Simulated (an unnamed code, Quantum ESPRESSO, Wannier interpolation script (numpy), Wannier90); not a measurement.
# BaZn in the unnamed code and in Quantum ESPRESSO with Wannier90, part 2 of 2

Aim: run one cell of BaZn through two programs and see how far the Hall conductivities agree.

unnamed code, and Quantum ESPRESSO with Wannier90; PBEsol, plane waves, spinors with spin–orbit coupling; Wannier interpolation.

So far. Step 4 (Berry-phase sums): On the meshes from coarse to fine the spin Hall component z:xy at 300 K reads 326, 327 and 326 (hbar/e) S/cm. The last step changes it by under 1 %, so at the Fermi energy the sum has settled for this model. Step 5 (The state with spin–orbit coupling, Quantum ESPRESSO): The run, held to time reversal, converged; its Fermi energy lies at 8.51 eV on this program's zero.

## Step 9: Sums over the zone

Level of this step: Wannier interpolation of PBEsol plane-wave DFT on spinors with spin-orbit coupling, PseudoDojo norm-conserving fully relativistic potentials; rigid bands, intrinsic parts (Wannier interpolation script (numpy)).

The same sums are made on Wannier90's model.

A script takes Wannier90's subspace and gauge as they are, with no iterations of its own, and reads the exact spin matrices. Pairs of states closer than 0.02 eV are damped in the spin and orbital sums (the key broadening serves the optics alone). Meshes are rounded to multiples of the Wannier mesh, and the results are averaged over the point group, which imposes its zeros and equalities. The key l_leaves_out drops the listed p shells from the orbital operator. 

The input, berry.in:

```
seed = w
model = wannier90
reduce_mesh = true
fermi_energy = 8.51056
temperature = 300
threads = 2
electrons = 14
meshes = 24 24 24  52 52 52  76 76 76
outer_window = 1.28 33.06
frozen_window = 1.28 11.51
l_leaves_out = 2 5  # p shells of the metals
broadening = 0.2
```

The run is started by

```
$ python berry.py berry.in
```

Output:

```text
Wannier interpolation of Berry-phase quantities

 bands 74, functions 36, k-points 64 (4 4 4), neighbours 6
 states in the outer window: 64 to 72; frozen: 16 to 22
 subspace: Omega_I = 47.6631 A^2 [...]; least singular value of the projections 1.72e-02; [...]; share on the trial orbitals 0.8859
 total spread 59.8813 A^2
   n      centre (A)                     spread (A^2)
   1   -0.0246   -1.0893   -0.0012     2.3699
   2    1.0894    0.0158    0.0012     2.3693
   3    0.0054    0.0004    1.0916     2.3673
   4    0.0011    0.0007   -1.0922     2.3658
   5    1.0917   -0.0246   -0.0022     2.3740
   6   -1.0923   -0.0129   -0.0018     2.3666
[...]
sums are averaged over 96 operations of the point group (48 with time reversal)
 Fermi level of the model for 14 electrons at 300 K: 8.5659 eV (+55 meV from the typed one)
 model ready after 5 s

 anomalous Hall conductivity at the Fermi level (S/cm)
   mesh            T = 0: yz          zx          xy    |  T: yz          zx          xy       seconds   points summed
   24   24   24          0.0         0.0         0.0  |         0.0         0.0         0.0      15.7     13824
   52   52   52          0.0         0.0         0.0  |         0.0         0.0         0.0       6.2      5376
   76   76   76          0.0         0.0         0.0  |         0.0         0.0         0.0      16.0     14080
 mesh 24 24 24: spin Hall z:xy x:yz y:zx     313.0     313.0     313.0; orbital    1767.8    1767.8    1767.8; Nernst   0.000   0.000   0.000
 mesh 52 52 52: spin Hall z:xy x:yz y:zx     313.3     313.3     313.3; orbital    1769.3    1769.3    1769.3; Nernst   0.000   0.000   0.000
 mesh 76 76 76: spin Hall z:xy x:yz y:zx     312.2     312.2     312.2; orbital    1768.6    1768.6    1768.6; Nernst   0.000   0.000   0.000
 largest part removed by the averaging on the shifted mesh 24 24 24 (noise of model and mesh): ahc 2, shc 17, ohc 12

 at the Fermi level, T = 300 K: states below 14.000, density of states 1.422 /eV a cell
[...]
plasma energies xx yy zz (eV):    4.789    4.789    4.789
[...]
spin Hall conductivity ((hbar/e) S/cm); rows current, columns field
   x         0.0        0.0        0.0
             0.0        0.0      312.2
             0.0     -312.2        0.0
   y         0.0        0.0     -312.2
             0.0        0.0        0.0
           312.2        0.0        0.0
   z         0.0      312.2        0.0
          -312.2        0.0        0.0
             0.0        0.0        0.0
 orbital (atom-centred) Hall conductivity ((hbar/e) S/cm); rows current, columns field
   x         0.0        0.0        0.0
             0.0        0.0     1768.6
             0.0    -1768.6        0.0
   y         0.0        0.0    -1768.6
             0.0        0.0        0.0
          1768.6        0.0        0.0
   z         0.0     1768.6        0.0
         -1768.6        0.0        0.0
             0.0        0.0        0.0
[...]
done after 43 s
```

Wall time 43 s (2 threads of Arm Neoverse V2, shared host); peak memory 0.35 GiB; 84 s of CPU time.

Counting electrons on the dense mesh moves the Fermi energy by +55 meV from the typed one; the mesh and smearing of the self-consistent run and the miss of the model all enter. All sums of the script use the moved value.

The model follows the run's bands within 1.5 eV of the Fermi energy to 24 meV r.m.s. and 86 meV at worst, inside the 50 and 400 meV that were set as limits.

On the meshes from coarse to fine the spin Hall component z:xy at 300 K reads 313, 313 and 312 (hbar/e) S/cm. The last step changes it by under 1 %, so at the Fermi energy the sum has settled for this model.

## Step 10: The two chains compared

Potentials: PAW in the unnamed code, norm-conserving in Quantum ESPRESSO. Cutoffs 420 and 1156.5 eV, self-consistent meshes 5×5×5 and 4×4×4, smearing 0.05 and 0.05 eV.

| quantity | unnamed code | Quantum ESPRESSO |
| --- | --- | --- |
| spin Hall conductivity ((hbar/e) S/cm) | 326 | 312 |
| miss along the path near the Fermi energy, r.m.s. (eV) | 0.03502 | 0.0235 |

The runs together, line z:xy. The spin Hall conductivity, z:xy by shift of the Fermi energy, zero at the neutral filling; values in (hbar/e) S/cm:

| shift of the Fermi energy (eV) | unnamed code | Quantum ESPRESSO |
| --- | --- | --- |
| -1.50 | 2.1 | 2.7 |
| -1.40 | 3.3 | 3.6 |
| -1.30 | 4.5 | 4.8 |
| -1.20 | 7 | 8.7 |
| -1.10 | 6 | 8 |
| -1.00 | 6.7 | 8 |
| -0.90 | 12.1 | 13.4 |
| -0.80 | 17.9 | 22.1 |
| -0.65 | 28 | 42.6 |
| -0.55 | 43.5 | 88.3 |
| -0.45 | 106 | 188 |
| -0.35 | 265 | 241 |
| -0.25 | 310 | 271 |
| -0.15 | 316 | 290 |
| -0.05 | 322 | 306 |
| 0.00 | 326 | 312 |
| 0.05 | 330 | 318 |
| 0.15 | 341 | 330 |
| 0.25 | 357 | 346 |
| 0.35 | 384 | 368 |
| 0.45 | 440 | 403 |
| 0.55 | 568 | 488 |
| 0.65 | 444 | 589 |
| 0.80 | 35.6 | 84.8 |
| 0.90 | -28.4 | -17.4 |
| 1.00 | -39.6 | -33.8 |
| 1.10 | -39.2 | -31.8 |
| 1.20 | -51.4 | -39.9 |
| 1.30 | -148 | -109 |
| 1.40 | -163 | -187 |
| 1.50 | -63.2 | -74.1 |

## Step 11: By hand

The volume an atom is 33.92 Å³, and its cube root, d = 3.24 Å, serves as a length scale. One conductance quantum over that length gives (e²/h)/d = 3.874×10⁻⁵ S / 3.24×10⁻⁸ cm = 1196 S/cm. The computed 312 (ħ/e) × S/cm is 0.26 of that. For a sample with a resistivity of 50 μΩ cm (σ = 2×10⁴ S/cm, a value assumed for the example) the spin Hall angle, θ = (2e/ħ) σ_s/σ, would be 2 × 312/20000 = 3.1 %; authors who leave out the factor 2 quote half of that.

## Step 12: Summary of results

* spin Hall conductivity, the unnamed code: 326 (hbar/e) S/cm
* spin Hall conductivity, Quantum ESPRESSO: 312 (hbar/e) S/cm

In words: The spin Hall conductivities, 326 and 312, differ by 4.3 % of the larger. Over the scan the two curves (z:xy) lie furthest apart at a shift of 0.70 eV (228 against 439), which is 35 % of the larger curve's peak. Both models are summed by one script on like meshes, so this tests the states and the Wannier functions, not the sum. The spin operators differ too: projected for the unnamed code, exact for Quantum ESPRESSO. postw90, at 0 K, on coarse meshes and at the typed Fermi energy (-55 meV from the one used above), gives a spin Hall component z:xy of 302 on 12×12×12; sums at 0 K on such meshes scatter, so these are rough checks. The orbital Hall values in the logs, 1782 and 1769, rest on different operators (the key l_leaves_out is set in one alone) and can't be compared. Only the intrinsic part is computed; wherever there are carriers, scattering adds side-jump and skew parts of either sign. The cell comes from a database of computed structures and need not be a phase that has been made.

[Logs and program files are shortened in this print: banners, set-up blocks, solver, clock and traceback lines can be left out without a mark of their own.]

[Logs are printed without paths, hosts, clocks, repeated set-up lines and the standing remarks that a program may print on its own settings, such as how far it seeks lower states.]

[Hosts, paths, dates, database ids (printed as entryN), source tags and the programs' standing remarks are cut or masked in the printed files.]

[Where a cell is said to come from a database of computed structures, the database is the Materials Project.]

[Lattice constants of own cells that a recipe calls measured were typed without a cited source.]

[This study's Quantum ESPRESSO runs used version 7.5.]
